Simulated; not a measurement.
**A ladder of settings on liquid ZrO2 at 3073 K (114 atoms)**

One fixed geometry of liquid ZrO2 at 3073 K (114 atoms) is solved on a ladder of settings. A setting counts as converged where the r.m.s. difference of forces stays under 1 % of the r.m.s. force.

Main program and level: unnamed code; Kohn-Sham DFT, PBE, PAW (set soft_2), plane waves.

Measured values to set the calculation against. High-energy synchrotron X-ray diffraction on an aerodynamically levitated, laser-heated ZrO2 drop at 2,600-2,800 °C gave the total correlation function T(r) (“Atomic and electronic structures of an extremely fragile liquid”, 2014, PMC4284809): nearest Zr–O distance 2.1 Å at 3073 K.

## 1. The structure

The cell holds 114 atoms: 76 O and 38 Zr. Cell: a = 11.827 Å, b = 11.827 Å, c = 11.827 Å, α = 90.0°, β = 90.0°, γ = 90.0°. 114 atoms (76 O, 38 Zr) placed at random at 4.46 g/cm³, melted at 4500 K for 20 ps at fixed volume with the Morse and Coulomb pair potential with partial charges (Pedone, Malavasi, Menziani, Cormack and Segre, J. Phys. Chem. B 110, 11780 (2006)). Snapshot at the end of a hold of 20 ps at 3073 K and zero pressure.

What the set-up can't give: The starting topology of bonds comes from the classical model, and needn't be the one that DFT or experiment would give. Only the Γ point is sampled in the main run, in a cell whose shortest periodic width is 12 Å.

## 2. Plane-wave single point

The first run fixes the reference, at a cutoff of 420 eV.

Contents of input.yaml:

```yaml
crystal:
  lattice:
    - [11.82667, 0.0, 0.0]
    - [0.0, 11.82667, 0.0]
    - [0.0, 0.0, 11.82667]
  atoms:
    - { symbol: O, position: [0.65669, 0.71732, 0.31749] }
    - { symbol: O, position: [0.59834, 0.91215, 0.86089] }
    - { symbol: O, position: [0.15424, 0.29118, 0.00966] }
    - { symbol: O, position: [0.34399, 0.56905, 0.07427] }
    - { symbol: O, position: [0.20679, 0.19438, 0.61165] }
    - { symbol: O, position: [0.51607, 0.72699, 0.12406] }
    - { symbol: O, position: [0.72546, 0.31376, 0.85559] }
    - { symbol: O, position: [0.84815, 0.78864, 0.38826] }
    - { symbol: O, position: [0.98525, 0.72237, 0.97838] }
    - { symbol: O, position: [0.77752, 0.51637, 0.58369] }
    - { symbol: O, position: [0.57323, 0.58517, 0.74157] }
    - { symbol: O, position: [0.40218, 0.05889, 0.95573] }
    - { symbol: O, position: [0.63198, 0.08068, 0.01516] }
    - { symbol: O, position: [0.95525, 0.06929, 0.22906] }
    - { symbol: O, position: [0.06429, 0.02432, 0.67324] }
    - { symbol: O, position: [0.63432, 0.92379, 0.21548] }
    - { symbol: O, position: [0.72482, 0.78741, 0.0735] }
    - { symbol: O, position: [0.62054, 0.75571, 0.58615] }
    - { symbol: O, position: [0.4103, 0.29882, 0.05586] }
    - { symbol: O, position: [0.33047, 0.62603, 0.73635] }
    - { symbol: O, position: [0.06654, 0.39847, 0.63803] }
    - { symbol: O, position: [0.48056, 0.85101, 0.69825] }
    - { symbol: O, position: [0.50208, 0.94874, 0.38151] }
    - { symbol: O, position: [0.14209, 0.52996, 0.41576] }
    - { symbol: O, position: [0.97058, 0.27761, 0.21076] }
    - { symbol: O, position: [0.29276, 0.27399, 0.39517] }
    - { symbol: O, position: [0.17281, 0.11906, 0.19319] }
    - { symbol: O, position: [0.14128, 0.05121, 0.97248] }
    - { symbol: O, position: [0.06508, 0.22086, 0.79462] }
    - { symbol: O, position: [0.09536, 0.08144, 0.42125] }
    - { symbol: O, position: [0.55956, 0.43733, 0.22788] }
    - { symbol: O, position: [0.34899, 0.14603, 0.77925] }
    - { symbol: O, position: [0.65476, 0.03937, 0.48292] }
    - { symbol: O, position: [0.3235, 0.96337, 0.53633] }
    - { symbol: O, position: [0.58021, 0.70511, 0.91574] }
    - { symbol: O, position: [0.26646, 0.38508, 0.22269] }
    - { symbol: O, position: [0.25614, 0.46619, 0.8893] }
    - { symbol: O, position: [0.97313, 0.88022, 0.16729] }
    - { symbol: O, position: [0.6965, 0.9475, 0.66787] }
    - { symbol: O, position: [0.52261, 0.27445, 0.39742] }
    - { symbol: O, position: [0.95868, 0.45861, 0.35039] }
    - { symbol: O, position: [0.89088, 0.66447, 0.2446] }
    - { symbol: O, position: [0.44808, 0.14339, 0.23009] }
    - { symbol: O, position: [0.52645, 0.52936, 0.49667] }
    - { symbol: O, position: [0.32339, 0.43922, 0.59154] }
    - { symbol: O, position: [0.46467, 0.08978, 0.60099] }
    - { symbol: O, position: [0.89045, 0.29859, 0.69039] }
    - { symbol: O, position: [0.4263, 0.89489, 0.11446] }
    - { symbol: O, position: [0.9652, 0.62476, 0.51465] }
    - { symbol: O, position: [0.85751, 0.77216, 0.64504] }
    - { symbol: O, position: [0.30807, 0.73536, 0.26594] }
    - { symbol: O, position: [0.58588, 0.28088, 0.61332] }
    - { symbol: O, position: [0.32828, 0.71642, 0.91625] }
    - { symbol: O, position: [0.78359, 0.30927, 0.48027] }
    - { symbol: O, position: [0.7382, 0.18354, 0.31558] }
    - { symbol: O, position: [0.76105, 0.53452, 0.04867] }
    - { symbol: O, position: [0.25309, 0.73496, 0.56982] }
    - { symbol: O, position: [0.91331, 0.2736, 0.96746] }
    - { symbol: O, position: [0.42982, 0.3705, 0.7996] }
    - { symbol: O, position: [0.10569, 0.82881, 0.82109] }
    - { symbol: O, position: [0.82673, 0.09799, 0.7704] }
    - { symbol: O, position: [0.90112, 0.88173, 0.85926] }
    - { symbol: O, position: [0.53152, 0.47454, 0.94628] }
    - { symbol: O, position: [0.08258, 0.49361, 0.09839] }
    - { symbol: O, position: [0.75948, 0.6483, 0.78989] }
    - { symbol: O, position: [0.42668, 0.75344, 0.43825] }
    - { symbol: O, position: [0.02105, 0.29717, 0.4511] }
    - { symbol: O, position: [0.87776, 0.07985, 0.56388] }
    - { symbol: O, position: [0.89175, 0.05147, 0.0124] }
    - { symbol: O, position: [0.08643, 0.80742, 0.37196] }
    - { symbol: O, position: [0.8963, 0.52305, 0.88732] }
    - { symbol: O, position: [0.07302, 0.62802, 0.71016] }
    - { symbol: O, position: [0.27041, 0.99984, 0.31906] }
    - { symbol: O, position: [0.30062, 0.93598, 0.80245] }
    - { symbol: O, position: [0.17617, 0.90247, 0.08888] }
    - { symbol: O, position: [0.59078, 0.1331, 0.79623] }
    - { symbol: Zr, position: [0.81506, 0.83635, 0.22569] }
    - { symbol: Zr, position: [0.46549, 0.00178, 0.79981] }
    [... 30 atom lines left out ...]
    - { symbol: Zr, position: [0.64553, 0.77121, 0.75946] }
    - { symbol: Zr, position: [0.01946, 0.17339, 0.07065] }
    - { symbol: Zr, position: [0.30472, 0.04462, 0.10792] }
    - { symbol: Zr, position: [0.78103, 0.1714, 0.93831] }
    - { symbol: Zr, position: [0.26272, 0.10984, 0.46883] }
    - { symbol: Zr, position: [0.12688, 0.37847, 0.33827] }
kpoints:
  mp_grid: { grid: [1, 1, 1] }
hamiltonian:
  xc: pbe
scf:
  occupations: { method: fermi_dirac, width: 0.05 }
output:
  forces: true
  stress: true
  populations: true
  dos:
    method: { smearing: { sigma: 0.08 } }
    de: 0.1
    projected: { site_lists: { O: [O], Zr: [Zr] } }
  eigenvalues: true
  write_density: true
  write_potential: true
  volumetric_format: npy
```

Command:

```sh
$ dft run input.yaml --threads 8 --pin off --max-ram 15872MiB --backend cpu --events-out ev --progress --plain --runs-dir out
```

Numbers of over 12 decimals in the logs are rounded to 6 here.

Log:

```text
Engine: dft, x86_64-unknown-linux-gnu
Pseudopotentials: kind: paw
Pseudopotential: O, paw, valence charge 6, recommended cutoff 420 eV (normal), O.paw
Pseudopotential: Zr, paw, valence charge 12, recommended cutoff 420 eV (normal), Zr.paw
[... 5 lines on functional and potentials left out ...]
Crystal: 114 atoms, lattice volume = 1654.198 Å³
Basis set: ecut = 420 eV, 32423 PW (Γ), exchange–correlation on 160×160×160 points (8 copies of the dense FFT grid, shifted against one another)
Bands: 570, of which v1, the nominal top of the filled ones, is band 456 counted from 1 (455 counted from 0)
Symmetry: 1 space group operations
Space group: P1 (ITA 1), of the structure as read, at distance tolerance 1.2e-4 Å
k-points: 1
[... 5 lines on functional and potentials left out ...]
Initial density: superposition of atomic densities (neutral atoms: chi_scale 0, normalization atom), corrected by the library's trained network
Initial wavefunctions: pseudopotential atomic-orbital guess
Functional: x = pbe(κ = 0.804, μ = 0.219515), c = pbe(β = 0.066725)
SCF iter   1: F=—  HF=-202252.062467 eV  |F-HF|=—  |Δ(HF+E_count)|=         —  Δρ=5.02e-3  dr2=4.43e-1  ethr=1.77e-3  ⟨swp⟩=4.0  Hψ=2097  notcnv=0  defer=46
preconditioner: auto → Resta (q_TF=auto, 2.471 Å⁻¹)  ε∞=6.1  [insulator: Δε(μ)=1.602 eV  Ē_g=9.983 eV  σ=0.050 eV  W_gap=1.00  n_scr=436 (ndim 8)  ℏωp=22.5 eV  f_vac=0.092  D(μ)=0.00/eV (n_scr^D=0)  ε∞_Penn≈6.1]
SCF iter   2: F=—  HF=-202252.014574 eV  |F-HF|=—  |Δ(HF+E_count)|=   4.79e-2  Δρ=2.70e-3  dr2=9.17e-2  ethr=4.85e-5  ⟨swp⟩=2.0  Hψ=883  notcnv=0  defer=47
SCF iter   3: F=—  HF=-202252.015064 eV  |F-HF|=—  |Δ(HF+E_count)|=   4.90e-4  Δρ=1.28e-3  dr2=3.21e-2  ethr=1.01e-5  ⟨swp⟩=2.0  Hψ=763  notcnv=0  defer=47
SCF iter   4: F=—  HF=-202252.016832 eV  |F-HF|=—  |Δ(HF+E_count)|=   1.77e-3  Δρ=4.08e-4  dr2=3.29e-3  ethr=3.51e-6  ⟨swp⟩=2.0  Hψ=731  notcnv=0  defer=47
SCF iter   5: F=—  HF=-202252.017529 eV  |F-HF|=—  |Δ(HF+E_count)|=   6.97e-4  Δρ=3.19e-4  dr2=1.81e-3  ethr=3.61e-7  ⟨swp⟩=2.0  Hψ=786  notcnv=0  defer=47
SCF iter   6: F=—  HF=-202252.017504 eV  |F-HF|=—  |Δ(HF+E_count)|=   2.51e-5  Δρ=9.52e-5  dr2=1.73e-4  ethr=1.98e-7  ⟨swp⟩=2.0  Hψ=784  notcnv=0  defer=47
SCF iter   7: F=—  HF=-202252.017648 eV  |F-HF|=—  |Δ(HF+E_count)|=   1.44e-4  Δρ=8.23e-5  dr2=1.16e-4  ethr=1.90e-8  ⟨swp⟩=2.0  Hψ=786  notcnv=0  defer=47
SCF iter   8: F=—  HF=-202252.017652 eV  |F-HF|=—  |Δ(HF+E_count)|=   3.50e-6  Δρ=2.07e-5  dr2=1.03e-5  ethr=1.27e-8  ⟨swp⟩=2.0  Hψ=786  notcnv=0  defer=47
SCF iter   9: F=—  HF=-202252.017616 eV  |F-HF|=—  |Δ(HF+E_count)|=   3.62e-5  Δρ=1.93e-5  dr2=6.63e-6  ethr=1.13e-9  ⟨swp⟩=3.0  Hψ=1027  notcnv=0  defer=87
SCF iter  10: F=—  HF=-202252.017616 eV  |F-HF|=—  |Δ(HF+E_count)|=   5.09e-7  Δρ=9.72e-6  dr2=1.75e-6  ethr=7.27e-10  ⟨swp⟩=2.0  Hψ=786  notcnv=0  defer=87
SCF iter  11: F=—  HF=-202252.017617 eV  |F-HF|=—  |Δ(HF+E_count)|=   6.91e-7  Δρ=3.17e-6  dr2=2.56e-7  ethr=1.92e-10  ⟨swp⟩=2.0  Hψ=715  notcnv=0  defer=87
SCF iter  12: F=—  HF=-202252.017617 eV  |F-HF|=—  |Δ(HF+E_count)|=   2.19e-7  Δρ=2.66e-6  dr2=1.28e-7  ethr=1.10e-11  ⟨swp⟩=17.0  Hψ=4103  notcnv=0
SCF iter  13: F=-202252.017617 eV  HF=-202252.017617 eV  |F-HF|=9.58e-9  |Δ(HF+E_count)|=   2.56e-8  Δρ=8.42e-7  dr2=1.47e-8  ethr=1.10e-11  ⟨swp⟩=8.0  Hψ=3298  notcnv=0
SCF 1 converged in 13 iterations: F = -202252.017617 eV  dr2 = 1.47e-8
  greatest PAW one-centre occupation: 0.995 electrons in one spin orbital (limit 2), on the Zr atom at site 105 (counted from 0), in its partial waves of l = 0
SCF converged after 13 iterations
Free energy (F): -202252.017617 eV
Harris-Foulkes:  -202252.017617 eV  (|F-HF|=9.58e-9)
Internal energy: -202252.017616 eV  (E = F + TS)
E sigma→0 (E₀):  -202252.017616 eV
Entropy (-TS):   -0.000001 eV (-0.000 meV/atom)
Fermi energy:    9.346862 eV
--- Per-component energies (eV) ---
  E_band       = -6173.500009
  E_kinetic    = 25827.394771
  E_local      = -64971.882431  (includes V_loc(G=0)·N_el)
  E_nonlocal   = 6534.445511
  E_hartree    = 23256.851871
  E_xc         = -11750.873315
  E_vxc        = -14404.487465  (∫ρ·V_xc dr)
  E_paw        = -124193.301402  (= ΣΔE_a)
  E_vpaw       = -5672.851712  (= ΣTr[D̂ρ^β])
  E_aug_tail   = 0.185251  (compensation charges beyond the density's cutoff)
  E_ewald      = -56954.837873
  E_smearing   = -0.000001  (= −TS)
  E_closure    = 0.000000  (closes the sum)
  Σ components = -202252.017617   (vs F -202252.017617, Δ=0.00e0)
--- Forces (eV/Å), atoms counted from 1 ---
  atom   1  O     -1.31227014     0.34942652     0.60212874
  atom   2  O      0.04168205    -0.27285870     1.01563447
  atom   3  O     -1.90492159    -1.13972567     0.63301714
  atom   4  O      1.98377780     0.86505749     0.26212012
  atom   5  O      1.72208416     0.00536993     0.08556956
  atom   6  O     -0.32112073    -0.89042182     0.66040581
  atom   7  O     -1.39697195     1.50576700     0.28944142
  atom   8  O      0.06561532     0.35196381     2.30225041
  atom   9  O     -0.70638125    -1.68353098     0.51777093
  atom  10  O      0.06971898     0.55218276    -1.95405752
  atom  11  O     -2.03879936    -0.99580590    -0.78347817
  atom  12  O      0.84353242     0.25468905     0.87830834
  atom  13  O      1.81796010     1.16865623    -0.25832259
  atom  14  O     -1.24900728     1.55063967     1.58705475
[...]
atom 113  Zr     0.35626387    -1.31583117    -2.78108305
  atom 114  Zr     1.72741835    -0.42836189    -2.62129992
  max |Σ_I F_I| component: 4.53e-5 eV/Å
--- Stress (GPa, compression-positive) ---
      -11.190131      -1.028510       0.669292
       -1.028510     -10.402146       1.138571
        0.669292       1.138571      -7.198351
  P = ⅓ Tr σ = -9.5969 GPa (-95.969 kbar)
--- Band table (eV) ---
  k-point 0: bands = ["-41.5903", "-41.4834", "-41.4096", "-41.3800", [... 554 levels ...], "12.9555", "12.9732", "12.9806", "13.0047", "13.0534", "13.0834", "13.1067", "13.1259", "13.1719", "13.2066", "13.2458", "13.2527"]
--- Löwdin populations: 114 sites ---
  site symbol       q [e]
     0      O      6.7668
     1      O      6.6013
     2      O      6.7223
[...]
113     Zr     10.4568
  spilling = 0.004698 (of n_electrons = 912.000000)
```

Elapsed: 12 s, on 8 threads of Intel Xeon 6975P-C (Granite Rapids), shared host; peak memory 2.7 GiB; 90 s of CPU time.

The column dr2 measures how far the density is from self-consistency, as an energy; F and HF (Harris–Foulkes) agree once it is small.

Numbers from this run:

| Quantity | Value |
| --- | --- |
| free energy | -202252.0176 eV |
| free energy per atom | -1774.1405 eV/atom |
| SCF cycles | 13 |
| pressure | -9.597 GPa |
| r.m.s. force component | 1.424 eV/Å |
| longest force | 6.456 eV/Å |
| Fermi energy | 9.347 eV |
| gap (highest filled to lowest empty level) | 1.492 eV |
| spilling of the projection | 0.004698 |

The r.m.s. force component of 1.4 eV/Å and the pressure of -9.6 GPa set the scale for the differences below.

## 3. Own harder PAW set (930 eV)

The potentials are swapped, which tests an error that a higher cutoff doesn't remove. Both sets freeze the same number of core electrons. Besides, the cutoff goes from 420 to 930 eV.

This step: Kohn-Sham DFT, PBE, PAW (dft set), plane waves.

input.yaml, the sections that differ from step 2:

```yaml
hamiltonian:
  xc: pbe
  pseudopotentials: { kind: paw, source: dft }
output:
  forces: true
  stress: true
  populations: true
  dos:
    method: { smearing: { sigma: 0.1 } }
    de: 0.1
    projected: { site_lists: { O: [O], Zr: [Zr] } }
  eigenvalues: true
# crystal, kpoints, scf: as in step 2
```

Log:

```text
[...]
Crystal: 114 atoms, lattice volume = 1654.198 Å³
Basis set: ecut = 930 eV, 106239 PW (Γ), exchange–correlation on 270×270×270 points (8 copies of the dense FFT grid, shifted against one another)
Bands: 570, of which v1, the nominal top of the filled ones, is band 456 counted from 1 (455 counted from 0)
Symmetry: 1 space group operations
[...]
k-points: 1
[...]
SCF iter   1: F=—  HF=-202288.858766 eV  |F-HF|=—  |Δ(HF+E_count)|=         —  Δρ=5.29e-2  dr2=5.64e1  ethr=3.10e-3  ⟨swp⟩=5.0  Hψ=1951  notcnv=0  defer=48
[...]
SCF iter  16: F=—  HF=-202276.624312 eV  |F-HF|=—  |Δ(HF+E_count)|=   6.02e-8  Δρ=1.97e-6  dr2=1.05e-7  ethr=6.87e-11  ⟨swp⟩=2.0  Hψ=730  notcnv=0  defer=87
SCF iter  17: F=-202276.624312 eV  HF=-202276.624312 eV  |F-HF|=2.47e-8  |Δ(HF+E_count)|=   1.06e-7  Δρ=2.11e-6  dr2=7.80e-8  ethr=1.10e-11  ⟨swp⟩=14.0  Hψ=2760  notcnv=0
SCF 1 converged in 17 iterations: F = -202276.624312 eV  dr2 = 7.80e-8
[...]
SCF converged after 17 iterations
Free energy (F): -202276.624312 eV
[...]
Internal energy: -202276.624311 eV  (E = F + TS)
E sigma→0 (E₀):  -202276.624312 eV
Entropy (-TS):   -0.000001 eV (-0.000 meV/atom)
Fermi energy:    9.276027 eV
[...]
Σ components = -202276.624312   (vs F -202276.624312, Δ=0.00e0)
--- Forces (eV/Å), atoms counted from 1 ---
  atom   1  O     -1.31215699     0.35156333     0.60141150
  atom   2  O      0.03927915    -0.27168465     1.01583216
  atom   3  O     -1.90345075    -1.13546284     0.63255731
  atom   4  O      1.98246621     0.86834026     0.25945344
[...]
atom 114  Zr     1.72720054    -0.42630334    -2.61983224
  max |Σ_I F_I| component: 4.64e-5 eV/Å
--- Stress (GPa, compression-positive) ---
      -11.206839      -1.027826       0.668170
       -1.027826     -10.414868       1.138654
        0.668170       1.138654      -7.215591
  P = ⅓ Tr σ = -9.6124 GPa (-96.124 kbar)
--- Band table (eV) ---
[...]
--- Löwdin populations: 114 sites ---
  site symbol       q [e]
     0      O      6.7717
     1      O      6.6129
     2      O      6.7293
[...]
113     Zr     10.4475
  spilling = 0.004417 (of n_electrons = 912.000000)
```

Elapsed: 40 s, on 8 threads; peak memory 7.9 GiB; 5 min of CPU time.

Keys that differ from the reference: hamiltonian.pseudopotentials.kind = "paw" and hamiltonian.pseudopotentials.source = "dft".

Forces differ from the reference by 2.2 meV/Å r.m.s., 0.16 % of their size. It took 40 s and 17 cycles; the reference's time can't be set against it, since the two runs asked for unlike analyses.

## 4. K-mesh 2×2×2

A denser mesh tests the sampling of the Brillouin zone.

This step: Kohn-Sham DFT, PBE, PAW (set soft_2), plane waves.

Changes to input.yaml since step 3:

```diff
@@ -8,6 +8,5 @@
 kpoints:
-  mp_grid: { grid: [1, 1, 1] }
+  mp_grid: { grid: [2, 2, 2] }
 hamiltonian:
   xc: pbe
-  pseudopotentials: { kind: paw, source: dft }
 scf:
```

Log:

```text
[...]
Crystal: 114 atoms, lattice volume = 1654.198 Å³
Basis set: ecut = 420 eV, 32423 PW (Γ), exchange–correlation on 160×160×160 points (8 copies of the dense FFT grid, shifted against one another)
Bands: 570, of which v1, the nominal top of the filled ones, is band 456 counted from 1 (455 counted from 0)
Symmetry: 1 space group operations
[...]
k-points: 8
[...]
SCF iter   1: F=—  HF=-202252.100349 eV  |F-HF|=—  |Δ(HF+E_count)|=         —  Δρ=5.01e-3  dr2=4.42e-1  ethr=1.77e-3  ⟨swp⟩=4.0  Hψ=16769  notcnv=0  defer=375
[...]
SCF iter  12: F=—  HF=-202252.054239 eV  |F-HF|=—  |Δ(HF+E_count)|=   2.14e-7  Δρ=2.62e-6  dr2=1.24e-7  ethr=1.10e-11  ⟨swp⟩=12.0  Hψ=19286  notcnv=0
SCF iter  13: F=-202252.054239 eV  HF=-202252.054239 eV  |F-HF|=9.46e-9  |Δ(HF+E_count)|=   2.55e-8  Δρ=8.51e-7  dr2=1.48e-8  ethr=1.10e-11  ⟨swp⟩=4.1  Hψ=10955  notcnv=0
SCF 1 converged in 13 iterations: F = -202252.054239 eV  dr2 = 1.48e-8
[...]
SCF converged after 13 iterations
Free energy (F): -202252.054239 eV
[...]
Internal energy: -202252.054238 eV  (E = F + TS)
E sigma→0 (E₀):  -202252.054239 eV
Entropy (-TS):   -0.000001 eV (-0.000 meV/atom)
Fermi energy:    9.334234 eV
[...]
Σ components = -202252.054239   (vs F -202252.054239, Δ=0.00e0)
--- Forces (eV/Å), atoms counted from 1 ---
  atom   1  O     -1.31343970     0.34711881     0.60058082
  atom   2  O      0.02959476    -0.26225415     1.01707678
  atom   3  O     -1.90306862    -1.13836792     0.63301851
  atom   4  O      1.97803091     0.85750908     0.25883449
[...]
atom 114  Zr     1.72158141    -0.41730253    -2.61502498
  max |Σ_I F_I| component: 4.00e-5 eV/Å
--- Stress (GPa, compression-positive) ---
      -11.182027      -1.023153       0.674425
       -1.023153     -10.391594       1.134008
        0.674425       1.134008      -7.217254
  P = ⅓ Tr σ = -9.5970 GPa (-95.970 kbar)
--- Band table (eV; the first three rows and the last of 8) ---
[...]
--- Löwdin populations: 114 sites ---
  site symbol       q [e]
     0      O      6.7664
     1      O      6.6017
     2      O      6.7227
[...]
113     Zr     10.4573
  spilling = 0.004696 (of n_electrons = 912.000000)
```

Run time: 2.2 min. Hardware: 8 threads; peak memory 12 GiB.

The program notes that it cut back its work space to fit the memory limit.

Forces differ from the reference by 8.7 meV/Å r.m.s., 0.61 % of their size, within a tolerance of 1 %; the energy by -0.32 meV/atom and the gap by -0.033 eV. It took 2.2 min and 13 cycles; the reference's time can't be set against it, since the two runs asked for unlike analyses.

(Continued in part 2 of 3.)

[Logs are printed without paths, hosts, clocks, repeated set-up lines and the standing remarks that a program may print on its own settings, such as how far it seeks lower states.]

[Hosts, paths, dates, database ids (printed as entryN), source tags and the programs' standing remarks are cut or masked in the printed files.]
